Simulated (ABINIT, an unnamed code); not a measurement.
# NaHO (P2_1/m): G0W0 on several meshes in ABINIT

How does the mesh move the gap of NaHO (P2_1/m)?

Main program and level: ABINIT 10.8.3; LDA and many-body steps on it, plane waves.

## 1. The starting structure

It takes space group P2_1/m (No. 11, monoclinic). Conventional cell: a = 3.378 Å, b = 3.372 Å, c = 5.607 Å, α = 90.00°, β = 106.10°, γ = 90.00°. Na has 5 O at 2.27 to 2.42 Å nearest. Nearest to H lie 1 O at 0.97 Å. O has 1 H at 0.97 Å and 5 Na at 2.27 to 2.42 Å nearest. Farther neighbours and most contacts between anions are not listed.

The cell and positions are those that the Materials Project relaxed with its own functionals (PBE, PBE+U or r2SCAN), kept fixed.

## 2. Empty states on the mesh, 4×4×2 mesh, 207 bands

This step: ABINIT 10.8.3; DFT, LDA, plane waves, norm-conserving pseudopotentials.

The sums over transitions need many empty states on a uniform mesh; this step solves for them.

run.abi reads:

```
acell 3*1.0 Angstrom
rprim 
  3.377892849400 0.000000000000 0.000000000000
  0.000000000000 3.372063600000 0.000000000000
  -1.555168605400 0.000000000000 5.386956247000
ntypat 3
znucl 11 1 8
natom 6
typat 1 1 2 2 3 3
xred 
  0.667027160000 0.250000000000 0.818371550000
  0.332972840000 0.750000000000 0.181628450000
  0.959471820000 0.250000000000 0.419055050000
  0.040528180000 0.750000000000 0.580944950000
  0.146226840000 0.750000000000 0.759474810000
  0.853773160000 0.250000000000 0.240525190000
pp_dirpath "pseudos"
pseudos "Na.upf, H.upf, O.upf"
ecut 38
ngkpt 4 4 2
nshiftk 1
shiftk 0 0 0
kptopt 1
chksymbreak 0
irdden 1
istwfk *1
nband 207
prtvol 0
optdriver 6
gwr_task "HDIAGO"
paral_kgb 0
occopt 1
indata_prefix "in"
outdata_prefix "out"
tmpdata_prefix "tmp"
```

Launch:

```sh
OMP_NUM_THREADS=1 mpirun -n 4 abinit run.abi > log
```

Numbers of over 12 decimals in the logs are rounded to 6 here.

Log:

```text
.Version 10.8.3 of ABINIT. v10.8.2 released Aug 2026.

 Symmetries : space group P2_1/m (# 11); Bravais mP (primitive monocl.)
[... echo of the input left out ...]
== DATASET  1 ==================================================================
-   mpi_nproc: 4, omp_nthreads: 1 (-1 if OMP is not activated)

--- !DatasetInfo
iteration_state: {dtset: 1, }
dimensions: {natom: 6, nkpt: 18, mband: 207, nsppol: 1, nspinor: 1, nspden: 1, mpw: 4656, }
cutoff_energies: {ecut:  38.0, pawecutdg:  -1.0, }
[...]
Direct band gap semiconductor
 Fundamental gap:     2.933 (eV)
   VBM:    -0.356 (eV) at k: [ 0.0000E+00,  0.0000E+00,  0.0000E+00]
   CBM:     2.577 (eV) at k: [ 0.0000E+00,  0.0000E+00,  0.0000E+00]
 Direct gap:         2.933 (eV) at k: [ 0.0000E+00,  0.0000E+00,  0.0000E+00]

== END DATASET(S) ==============================================================
================================================================================

 -outvars: echo values of variables after computation  --------
           etotal      0.0000000000E+00
            nband         207
             nkpt          18
          spgroup          11
 [... the other variables as echoed above ...]

 Calculation completed.
```

It took 5.6 min on 4 MPI ranks of Arm Neoverse V1, shared host; peak memory 4.8 GiB; 22 min of CPU time.

This step gave:

| Quantity | Value |
| --- | --- |
| gap | 2.933 eV |
| k of the valence top | 0, 0, 0 |
| k of the conduction bottom | 0, 0, 0 |
| least direct gap | 2.933 eV |
| k points computed | 18 |
| lowest point of the top converged band, above the valence top | 113.3583 eV |

On this mesh the gap is 2.933 eV.

The density comes from a self-consistent run that is not shown.

## 3. Screening, 4×4×2 mesh, 90 bands, screening to 141.5 eV

The RPA dielectric matrix is built and inverted for each q.

This step: RPA screening on LDA, plane waves, norm-conserving pseudopotentials.

run.abi: that of step 2 with these lines changed.

```diff
@@ -24,10 +24,11 @@
 chksymbreak 0
-irdden 1
 istwfk *1
-nband 207
-prtvol 0
-optdriver 6
-gwr_task "HDIAGO"
-paral_kgb 0
 occopt 1
+irdwfk 1
+optdriver 3
+nband 90
+ecuteps 5.2
+inclvkb 2
+awtr 1
+symchi 1
 indata_prefix "in"
```

Log:

```text
.Version 10.8.3 of ABINIT. v10.8.2 released Aug 2026.

 Symmetries : space group P2_1/m (# 11); Bravais mP (primitive monocl.)
[... echo of the input left out ...]
== DATASET  1 ==================================================================
-   mpi_nproc: 4, omp_nthreads: 1 (-1 if OMP is not activated)

--- !DatasetInfo
iteration_state: {dtset: 1, }
dimensions: {natom: 6, nkpt: 18, mband: 90, nsppol: 1, nspinor: 1, nspden: 1, mpw: 4656, }
cutoff_energies: {ecut:  38.0, pawecutdg:  -1.0, }
electrons: {nelect:   3.20000000E+01, charge:   0.00000000E+00, occopt:   1.00000000E+00, tsmear:   1.00000000E-02, }

 SCREENING: Calculation of the susceptibility and dielectric matrices

 Based on a program developped by R.W. Godby, V. Olevano, G. Onida, and L. Reining.
 Incorporated in ABINIT by V. Olevano, G.-M. Rignanese, and M. Torrent.
.Using double precision arithmetic ; gwpc =  8

[... cell and pseudopotentials left out ...]
--------------------------------------------------------------------------------

 ==== K-mesh for the wavefunctions ====
 Number of points in the irreducible wedge :    18
[... list of points left out ...]
 Together with  4 symmetry operations and time-reversal symmetry
 yields    32 points in the full Brillouin Zone.

 ==== Q-mesh for the screening function ====
 Number of points in the irreducible wedge :    18
[... list of points left out ...]
 Together with  4 symmetry operations and time-reversal symmetry
 yields    32 points in the full Brillouin Zone.

 setmesh: FFT mesh size selected  =    27x   30x   45
          total number of points  =        36450

 vcoul_init : cutoff-mode = AUXILIARY_FUNCTION
 q-points for optical limit:   1
     1)      0.000010    0.000020    0.000030

- screening: taking advantage of time-reversal symmetry
- Maximum band index for partially occupied states nbvw = 16
- Remaining bands to be divided among processors   nbcw = 74
- Number of bands treated by each node ~18

 Number of electrons calculated from density =   32.0000; Expected =   32.0000
 average of density, n =  0.077280
 r_s =    1.4564
 omega_plasma =   26.8157 [eV]

 calculating chi0 at frequencies [eV] :
  1    0.000000E+00    0.000000E+00
  2    0.000000E+00    2.681574E+01

--------------------------------------------------------------------------------
  q-point number  1        q = ( 0.000000, 0.000000, 0.000000) [r.l.u.]
--------------------------------------------------------------------------------
[... chi0 elements left out ...]
 For q-point:  0.000010 0.000020 0.000030
  dielectric constant =   2.3920
  dielectric constant without local fields =   2.6353

  Average fulfillment of the sum rule on Im[epsilon] for q-point    1 :     47.26  [%]
[... wings left out ...]
  q-point number  2        q = ( 0.250000, 0.000000, 0.000000) [r.l.u.]
--------------------------------------------------------------------------------
[... chi0 elements left out ...]
  Average fulfillment of the sum rule on Im[epsilon] for q-point    2 :     55.56  [%]

 [... 16 further q-points ...]
```

The job ended after 1.8 min (4 MPI ranks; peak memory 1.9 GiB; 7.1 min of CPU time).

Numbers from this step:

```
ε∞ with local fields, on this mesh, along the program's q direction : 2.392
the same without local fields                                       : 2.635
plasma frequency                                                    : 26.82 eV
plane waves in the screening matrix                                 : 239
```

Local fields lower ε∞ by 9 %. On a Γ-centred mesh this coarse the value itself is usually too large, while a short band sum pulls it down.

## 4. 4×4×2

The self-energy is evaluated for the states that the input lists, and the levels follow from it, in one-shot runs by the linearised quasiparticle equation.

This step: G0W0 on LDA, plane waves, norm-conserving pseudopotentials.

run.abi: that of step 3 with these lines changed.

```diff
@@ -27,8 +27,15 @@
 irdwfk 1
-optdriver 3
+optdriver 4
 nband 90
+gwcalctyp 0
+ecutsigx 38
+symsigma 1
+nkptgw 1
+kptgw 
+  0.0000000000 0.0000000000 0.0000000000
+bdgw 
+  15 18
 ecuteps 5.2
-inclvkb 2
-awtr 1
-symchi 1
+irdscr 1
+ppmodel 1
 indata_prefix "in"
```

Log:

```text
.Version 10.8.3 of ABINIT. v10.8.2 released Aug 2026.

 Symmetries : space group P2_1/m (# 11); Bravais mP (primitive monocl.)
[... echo of the input left out ...]
== DATASET  1 ==================================================================
-   mpi_nproc: 4, omp_nthreads: 1 (-1 if OMP is not activated)

--- !DatasetInfo
iteration_state: {dtset: 1, }
dimensions: {natom: 6, nkpt: 18, mband: 90, nsppol: 1, nspinor: 1, nspden: 1, mpw: 4656, }
cutoff_energies: {ecut:  38.0, pawecutdg:  -1.0, }
electrons: {nelect:   3.20000000E+01, charge:   0.00000000E+00, occopt:   1.00000000E+00, tsmear:   1.00000000E-02, }

 SIGMA: Calculation of the GW corrections

 Based on a program developped by R.W. Godby, V. Olevano, G. Onida, and L. Reining.
 Incorporated in ABINIT by V. Olevano, G.-M. Rignanese, and M. Torrent.
.Using double precision arithmetic ; gwpc =  8

[... cell and pseudopotentials left out ...]
--------------------------------------------------------------------------------

 ==== K-mesh for the wavefunctions ====
 Number of points in the irreducible wedge :    18
[... list of points left out ...]
 Together with  4 symmetry operations and time-reversal symmetry
 yields    32 points in the full Brillouin Zone.

 ==== Q-mesh for screening function ====
 Number of points in the irreducible wedge :    18
[... list of points left out ...]
 Together with  4 symmetry operations and time-reversal symmetry
 yields    32 points in the full Brillouin Zone.

 vcoul_init : cutoff-mode = AUXILIARY_FUNCTION
 q-points for optical limit:   1
     1)      0.000010    0.000020    0.000030
 setmesh: FFT mesh size selected  =    36x   36x   60
          total number of points  =        77760

 Number of electrons calculated from density =   32.0000; Expected =   32.0000
 average of density, n =  0.077280
 r_s =    1.4564
 omega_plasma =   26.8157 [eV]

 === KS Band Gaps ===
  >>>> For spin  1
   Minimum direct gap =   2.9329 [eV], located at k-point      :   0.0000  0.0000  0.0000
   Fundamental gap    =   2.9329 [eV], Top of valence bands at :   0.0000  0.0000  0.0000
                                       Bottom of conduction at :   0.0000  0.0000  0.0000
 SIGMA fundamental parameters:
 PLASMON POLE MODEL  1
 number of plane-waves for SigmaX                 4635
 number of plane-waves for SigmaC and W            239
 number of plane-waves for wavefunctions          4635
 number of bands                                    90
 number of independent spin polarizations            1
 number of spinorial components                      1
 number of k-points in IBZ                          18
 number of q-points in IBZ                          18
 number of symmetry operations                       4
 number of k-points in BZ                           32
 number of q-points in BZ                           32
 number of frequencies for dSigma/dE                 9
 frequency step for dSigma/dE [eV]                0.25
 number of omega for Sigma on real axis              0
 max omega for Sigma on real axis  [eV]           0.00
 zcut for avoiding poles [eV]                     0.10

 EPSILON^-1 parameters (SCR file):
 dimension of the eps^-1 matrix on file            239
 dimension of the eps^-1 matrix used               239
 number of plane-waves for wavefunctions          4635
 number of bands                                    90
 number of q-points in IBZ                          18
 number of frequencies                               2
 number of real frequencies                          1
 number of imag frequencies                          1

 matrix elements of self-energy operator (all in [eV])

 Perturbative Calculation

--- !SelfEnergy_ee
iteration_state: {dtset: 1, }
kpoint     : [   0.000,    0.000,    0.000, ]
spin       : 1
KS_gap     :    2.933
QP_gap     :    5.826
Delta_QP_KS:    2.893
data: !SigmaeeData |
     Band     E0 <VxcDFT>   SigX SigC(E0)      Z dSigC/dE  Sig(E)    E-E0       E
       15  -0.566 -18.933 -24.972   4.254   0.792  -0.263 -20.346  -1.413  -1.980
       16  -0.356 -19.230 -25.098   4.199   0.791  -0.264 -20.550  -1.320  -1.676
       17   2.577 -10.275  -5.723  -2.738   0.867  -0.153  -8.702   1.573   4.150
       18   8.167  -9.751  -4.415  -3.137   0.865  -0.156  -7.849   1.902  10.069

== END DATASET(S) ==============================================================
================================================================================

 -outvars: echo values of variables after computation  --------
           etotal      0.0000000000E+00
            nband          90
             nkpt          18
          spgroup          11
 [... the other variables as echoed above ...]

 Calculation completed.
```

Elapsed: 8.2 s, on 4 MPI ranks; peak memory 1.2 GiB; 33 s of CPU time.

This step gave:

```
G0W0 gap on the points computed              : 5.826 eV
starting gap on the mesh                     : 2.933 eV
k of the valence top                         : 0, 0, 0
k of the conduction bottom                   : 0, 0, 0
Z at the valence top                         : 0.791
Z at the conduction bottom                   : 0.867
least direct G0W0 gap on the computed points : 5.826 eV
```

The gap on the mesh goes from 2.93 eV to 5.83 eV, a correction of +2.89 eV.

## 5. Empty states on the mesh, 2×2×2 mesh, 98 bands

This step: DFT, LDA, plane waves, norm-conserving pseudopotentials.

run.abi: that of step 4 with these lines changed.

```diff
@@ -19,3 +19,3 @@
 ecut 38
-ngkpt 4 4 2
+ngkpt 2 2 2
 nshiftk 1
@@ -24,18 +24,10 @@
 chksymbreak 0
+iscf -2
+irdden 1
 istwfk *1
-occopt 1
-irdwfk 1
-optdriver 4
-nband 90
-gwcalctyp 0
-ecutsigx 38
-symsigma 1
-nkptgw 1
-kptgw 
-  0.0000000000 0.0000000000 0.0000000000
-bdgw 
-  15 18
-ecuteps 5.2
-irdscr 1
-ppmodel 1
+nband 98
+nbdbuf 8
+tolwfr 1e-09
+nstep 60
+prtvol 0
 indata_prefix "in"
```

Log:

```text
.Version 10.8.3 of ABINIT. v10.8.2 released Aug 2026.

 Symmetries : space group P2_1/m (# 11); Bravais mP (primitive monocl.)
[... echo of the input left out ...]
== DATASET  1 ==================================================================
-   mpi_nproc: 4, omp_nthreads: 1 (-1 if OMP is not activated)

--- !DatasetInfo
iteration_state: {dtset: 1, }
dimensions: {natom: 6, nkpt: 8, mband: 98, nsppol: 1, nspinor: 1, nspden: 1, mpw: 4652, }
cutoff_energies: {ecut:  38.0, pawecutdg:  -1.0, }
[...]
2.11747    2.15508    2.15884    2.16396    2.19960    2.20744    2.21121    2.25753
   2.26017    2.29380    2.29538    2.30562    2.32612    2.33371    2.34552    2.37994
   2.38354    2.38815
 prteigrs : prtvol=0 or 1, do not print more k-points.

== END DATASET(S) ==============================================================
================================================================================

 -outvars: echo values of variables after computation  --------
            nband          98
             nkpt           8
          spgroup          11
 [... the other variables as echoed above ...]

 Calculation completed.
```

The job ended after 23 s (4 MPI ranks; peak memory 0.33 GiB).

This step gave:

```
gap                                                           : 2.933 eV
k of the valence top                                          : 0, 0, 0
k of the conduction bottom                                    : 0, 0, 0
least direct gap                                              : 2.933 eV
k points computed                                             : 8
lowest point of the top converged band, above the valence top : 60.2553 eV
```

On this mesh the gap is 2.933 eV.

## 6. Screening, 2×2×2 mesh, 90 bands, screening to 141.5 eV

This step: RPA screening on LDA, plane waves, norm-conserving pseudopotentials.

run.abi: that of step 5 with these lines changed.

```diff
@@ -24,10 +24,11 @@
 chksymbreak 0
-iscf -2
-irdden 1
 istwfk *1
-nband 98
-nbdbuf 8
-tolwfr 1e-09
-nstep 60
-prtvol 0
+occopt 1
+irdwfk 1
+optdriver 3
+nband 90
+ecuteps 5.2
+inclvkb 2
+awtr 1
+symchi 1
 indata_prefix "in"
```

Log:

```text
.Version 10.8.3 of ABINIT. v10.8.2 released Aug 2026.

 Symmetries : space group P2_1/m (# 11); Bravais mP (primitive monocl.)
[... echo of the input left out ...]
== DATASET  1 ==================================================================
-   mpi_nproc: 4, omp_nthreads: 1 (-1 if OMP is not activated)

--- !DatasetInfo
iteration_state: {dtset: 1, }
dimensions: {natom: 6, nkpt: 8, mband: 90, nsppol: 1, nspinor: 1, nspden: 1, mpw: 4652, }
cutoff_energies: {ecut:  38.0, pawecutdg:  -1.0, }
electrons: {nelect:   3.20000000E+01, charge:   0.00000000E+00, occopt:   1.00000000E+00, tsmear:   1.00000000E-02, }

 SCREENING: Calculation of the susceptibility and dielectric matrices

 Based on a program developped by R.W. Godby, V. Olevano, G. Onida, and L. Reining.
 Incorporated in ABINIT by V. Olevano, G.-M. Rignanese, and M. Torrent.
.Using double precision arithmetic ; gwpc =  8

[... cell and pseudopotentials left out ...]
--------------------------------------------------------------------------------

 ==== K-mesh for the wavefunctions ====
 Number of points in the irreducible wedge :     8
[... list of points left out ...]
 Together with  4 symmetry operations and time-reversal symmetry
 yields     8 points in the full Brillouin Zone.

 ==== Q-mesh for the screening function ====
 Number of points in the irreducible wedge :     8
[... list of points left out ...]
 Together with  4 symmetry operations and time-reversal symmetry
 yields     8 points in the full Brillouin Zone.

 setmesh: FFT mesh size selected  =    27x   30x   45
          total number of points  =        36450

 vcoul_init : cutoff-mode = AUXILIARY_FUNCTION
 q-points for optical limit:   1
     1)      0.000010    0.000020    0.000030

- screening: taking advantage of time-reversal symmetry
- Maximum band index for partially occupied states nbvw = 16
- Remaining bands to be divided among processors   nbcw = 74
- Number of bands treated by each node ~18

 Number of electrons calculated from density =   32.0000; Expected =   32.0000
 average of density, n =  0.077280
 r_s =    1.4564
 omega_plasma =   26.8157 [eV]

 calculating chi0 at frequencies [eV] :
  1    0.000000E+00    0.000000E+00
  2    0.000000E+00    2.681574E+01

--------------------------------------------------------------------------------
  q-point number  1        q = ( 0.000000, 0.000000, 0.000000) [r.l.u.]
--------------------------------------------------------------------------------
[... chi0 elements left out ...]
 For q-point:  0.000010 0.000020 0.000030
  dielectric constant =   2.7529
  dielectric constant without local fields =   3.0159

  Average fulfillment of the sum rule on Im[epsilon] for q-point    1 :     47.04  [%]
[... wings left out ...]
  q-point number  2        q = ( 0.500000, 0.000000, 0.000000) [r.l.u.]
--------------------------------------------------------------------------------
[... chi0 elements left out ...]
  Average fulfillment of the sum rule on Im[epsilon] for q-point    2 :     50.90  [%]

 [... 6 further q-points ...]
```

Wall time 19 s (4 MPI ranks); peak memory 1.1 GiB; 76 s of CPU time.

This step gave:

```
ε∞ with local fields, on this mesh, along the program's q direction : 2.753
the same without local fields                                       : 3.016
plasma frequency                                                    : 26.82 eV
plane waves in the screening matrix                                 : 239
```

[end of part 1 of 2]

[Paths, hosts, dates, memory and timing lines, banners, echoed tables and standing remarks are left out of the program output.]

[Logs are printed without paths, hosts, clocks, repeated set-up lines and the standing remarks that a program may print on its own settings, such as how far it seeks lower states.]

[Runs of the session that timed out or met a known fault of the program may be left out.]

[Hosts, paths, dates, database ids (printed as entryN), source tags and the programs' standing remarks are cut or masked in the printed files.]

[G0W0 gaps are taken among the corrected bands and points alone; a level outside them can change the order at an edge.]

[Where the unnamed code stands beside ABINIT at settings called matched, ABINIT's density can come from a denser mesh and the files from another edition; pairs whose starting gaps differed by over 0.03 eV were left out, so agreement reads better than it is.]
